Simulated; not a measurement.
# V_Ca (−2) in a 64-atom cell of CaO (Fm-3m), part 2 of 2

Aim: the structure, spin and electronic states of V_Ca in CaO (Fm-3m) with charge −2. The model is a cell of 64 host atoms with 1 Ca taken out.

Plane-wave PAW DFT, r2SCAN; relaxation and single points of a defect supercell at fixed charge in a uniform background.

So far: The structure; Relaxing the atoms, r2SCAN.

## Step 3: Levels and charges at this geometry

Level of this step: plane-wave PAW DFT, r2SCAN; single point of a charged defect supercell on the structure relaxed with r2SCAN; PAW set soft_1.

The relaxed structure is kept and the sampling changed to a 2×2×2 shifted mesh. This run also reports how far each state near the gap is spread.

The sampling is now a 2×2×2 shifted mesh.

File qm2.point/input.yaml:

```yaml
crystal:
  checkpoint: "../qm2.relax.run"
  host: checkpoint
total_charge: -2
basis:
  ecutwfc: 500
  xc_grid: 2
hamiltonian:
  xc: r2scan
  pseudopotentials: { kind: paw, paw: { folder: soft_1 } }
kpoints:
  mp_grid: { grid: [2, 2, 2], shift: [0.5, 0.5, 0.5] }
scf:
  occupations: { method: fermi_dirac, width: 0.01 }
  max_iter: 100
output:
  forces: true
  eigenvalues: true
  charged_corrections:
    epsilon: 3.85
    static_epsilon: 16.67
    defect_position: [0.5, 0.5, 0.5]
  eigenstates: { localisation: true }
  populations: true
checkpoint:
  read: "../qm2.relax.run"
  write: "../qm2.point.run"
  compress: false
  write_wavefunctions: false
  write_every: 100000
```

Run with:

```console
$ dft run input.yaml --threads 4 --pin off --max-ram 15073MiB --backend cpu --events-out ev --progress --plain --runs-dir out
```

Numbers of over 12 decimals in the logs are rounded to 6 here.

The program printed:

```text
[...]
crystal.checkpoint: the structure is that of <dir>, a `relax` run, at its step 4: its result, under r2scan at a charge of -2 e; 63 atoms read, 0 with a starting moment; crystal.structure_sha256 for this input is
[...]
Crystal: 63 atoms, lattice volume = 882.186 Å³
Basis set: ecut = 500 eV, 22335 PW (Γ), exchange–correlation on 144×144×144 points (8 copies of the dense FFT grid, shifted against one another)
Bands: 315, of which v1, the nominal top of the filled ones, is band 252 counted from 1 (251 counted from 0)
Symmetry: 1 space group operations
[...]
k-points: 4 of 8 (time reversal used)
[...]
SCF iter   5: F=-74765.782654 eV  HF=-74765.782654 eV  |F-HF|=1.19e-8  |Δ(HF+E_count)|=   3.45e-9  Δρ=1.96e-6  dr2=2.98e-8  dr2_τ=8.85e-10  ethr=1.98e-11  ⟨swp⟩=3.0  Hψ=3147  notcnv=0
SCF 1 converged in 5 iterations: F = -74765.782654 eV  dr2 = 2.98e-8
[...]
SCF converged after 5 iterations
Free energy (F): -74765.782654 eV
[...]
Internal energy: -74765.782654 eV  (E = F + TS)
E sigma→0 (E₀):  -74765.782654 eV
Fermi energy:    9.583181 eV
[...]
--- Forces (eV/Å), atoms counted from 1 ---
  atom   1  Ca     0.00090403     0.00005569     0.00156219
  atom   2  Ca     0.00137630    -0.00013969     0.00157219
  [... 28 atoms left out ...]
  atom  31  O      0.00038775     0.00128213     0.00291138
  [... 10 atoms left out ...]
  atom  42  Ca     0.00158913     0.00177543     0.00043980
  [... 3 atoms left out ...]
  atom  46  O      0.00254550    -0.00102933     0.00265154
  [... 6 atoms left out ...]
  atom  53  O      0.00269235     0.00135801    -0.00002098
  [... 3 atoms left out ...]
  atom  57  Ca     0.00188294     0.00104757     0.00341108
  atom  58  Ca     0.00270476     0.00046417     0.00326785
  atom  59  Ca     0.00249133     0.00139546     0.00241912
  atom  60  O     -0.00023334    -0.00109934     0.00205508
  atom  61  O      0.00022141     0.00090055     0.00005312
  atom  62  O      0.00205357    -0.00091027     0.00026203
  [... 1 atom left out ...]
  max |Σ_I F_I| component: 9.81e-2 eV/Å
--- Charged-cell corrections in eV (Makov–Payne, q = -2.000 e, ε = 3.850 of the electrons, 16.670 with the ions) ---
[...]
E_corr1          = +2.212954  (monopole, q²α_M/2εL)
  F Makov-Payne    = n/a  (the rows are of the electrons' constant alone; dft place-levels tells what screens the charge)
[...]
--- Band table (eV) ---
[...]
[... further k-points left out ...]
--- Löwdin populations: 63 sites ---
  site symbol       q [e]
     0     Ca      8.3398
     1     Ca      8.3398
  [... 28 atoms left out ...]
    30      O      7.3809
  [... 10 atoms left out ...]
    41     Ca      8.3352
  [... 3 atoms left out ...]
    45      O      7.3809
  [... 6 atoms left out ...]
    52      O      7.3809
  [... 3 atoms left out ...]
    56     Ca      8.3352
    57     Ca      8.3352
    58     Ca      8.3352
    59      O      7.3809
    60      O      7.3809
    61      O      7.3809
  [... 1 atom left out ...]
  spilling = 0.018820 (of n_electrons = 504.000000)
```

Wall time 2.2 min (4 threads of Arm Neoverse V2, shared host); peak memory 6.1 GiB; 8.5 min of CPU time.

In the SCF lines HF is the Harris–Foulkes energy and dr2 the Hartree energy of the density residual, in eV; the loop may stop once dr2 is under the threshold and the program's other checks hold. Hψ counts applications of the Hamiltonian.

Under r2SCAN at a 2×2×2 shifted mesh the largest force component on this structure is 0.00 eV/Å.

From eigenstates.tsv, first k-point; energies on the run's zero. The participation number counts the atoms that a state is spread over, of 63; bands count from 0.

| spin | band | energy (eV) | occupation | participation | largest share on | share |
| --- | --- | --- | --- | --- | --- | --- |
| both | 246 | 6.837 | 2.00 | 21.9 | O46 | 0.06 |
| both | 247 | 6.866 | 2.00 | 31.1 | O46 | 0.06 |
| both | 248 | 6.866 | 2.00 | 31.1 | O53 | 0.06 |
| both | 249 | 6.887 | 2.00 | 11.0 | O46 | 0.12 |
| both | 250 | 7.304 | 2.00 | 6.2 | O46 | 0.26 |
| both | 251 | 7.304 | 2.00 | 6.2 | O31 | 0.23 |
| both | 252 | 11.867 | 0.00 | 51.0 | Ca1 | 0.03 |
| both | 253 | 11.867 | 0.00 | 51.0 | Ca1 | 0.03 |
| both | 254 | 11.867 | 0.00 | 51.8 | Ca1 | 0.03 |
| both | 255 | 12.382 | 0.00 | 49.4 | Ca57 | 0.03 |
| both | 256 | 12.436 | 0.00 | 49.8 | Ca35 | 0.03 |

Under r2SCAN at the first k-point of a 2×2×2 shifted mesh, the highest filled state is spread over 6 of 63 atoms, and the lowest empty one, 4.56 eV above it, is spread over 51 of 63 atoms.

Valence electrons by atom (Löwdin), nearest atoms first, with the excess over far atoms of the same element, which can also hold differences between inequivalent host sites (the log counts sites from 0):

| atom | distance from the centre (Å) | electrons | excess |
| --- | --- | --- | --- |
| O60 | 2.55 | 7.381 | 0.007 |
| O62 | 2.55 | 7.381 | 0.007 |
| O61 | 2.55 | 7.381 | 0.007 |
| O46 | 2.55 | 7.381 | 0.007 |
| O31 | 2.56 | 7.381 | 0.007 |
| O53 | 2.56 | 7.381 | 0.007 |
| Ca58 | 3.29 | 8.335 | -0.005 |
| Ca57 | 3.29 | 8.335 | -0.005 |

From the caveats of place-levels on the r2SCAN run of this state at a 2×2×2 shifted mesh, each cut to its opening words:

- charge −2: it parts from the run at its places by a charge that spreads by about 2.6 Å along one vector (1.7 Å or more is wide), by its potential at epsilon 3.85, taken [...]

## Step 4: Results

```json
{
  "charge": "−2",
  "total moment": "none, the run has no spin polarisation",
  "energy gained in the first finished relaxation of this state as set up": "2.42 eV, from the randomly displaced start",
  "largest displacement from the ideal sites": "0.16 Å",
  "atoms nearest to the centre": "O 2.55, O 2.55, O 2.55, O 2.55, O 2.56, O 2.56 Å",
  "highest filled state at the first k-point": "spread over 6 of 63 atoms",
  "lowest empty state at the first k-point": "4.56 eV above it, spread over 51 of 63 atoms"
}
```

**Reading.** At charge −2 the cell relaxes by 2.42 eV from its start (a figure that depends in part on that start) in its first finished relaxation; after the last one (r2SCAN) atoms stand up to 0.16 Å from the ideal sites; at the first k-point the highest filled state is spread over 6 of 63 atoms and the lowest empty one lies 4.56 eV above it. place-levels (r2SCAN) holds charge −2 at 0 μB, and puts (−1/−2) at 0.50 eV above the valence top, with a gap of 4.20 eV. The energy fell by 2.421 eV from the randomly displaced start; against the sites as typed, O53 ends farthest off, by 0.16 Å, once the mean shift is taken out. Against a neutral run at the same places, place-levels reads the difference in charge as wide (2.56 Å where it is widest against the cell, wide from 1.66 Å); the carrier so read can be that of either run. Keep in mind: r2SCAN makes the gap too small and tends to spread out bound carriers.

[Logs are printed without paths, hosts, clocks, repeated set-up lines and the standing remarks that a program may print on its own settings, such as how far it seeks lower states.]

[Hosts, paths, dates, database ids (printed as entryN), source tags and the programs' standing remarks are cut or masked in the printed files.]

[A defect's name tells the site on which it was built; relaxed atoms can leave that site.]

[For some hosts the program warned that the k-mesh of the response run may be too coarse for force constants and the static dielectric constant; such warnings are not shown here.]
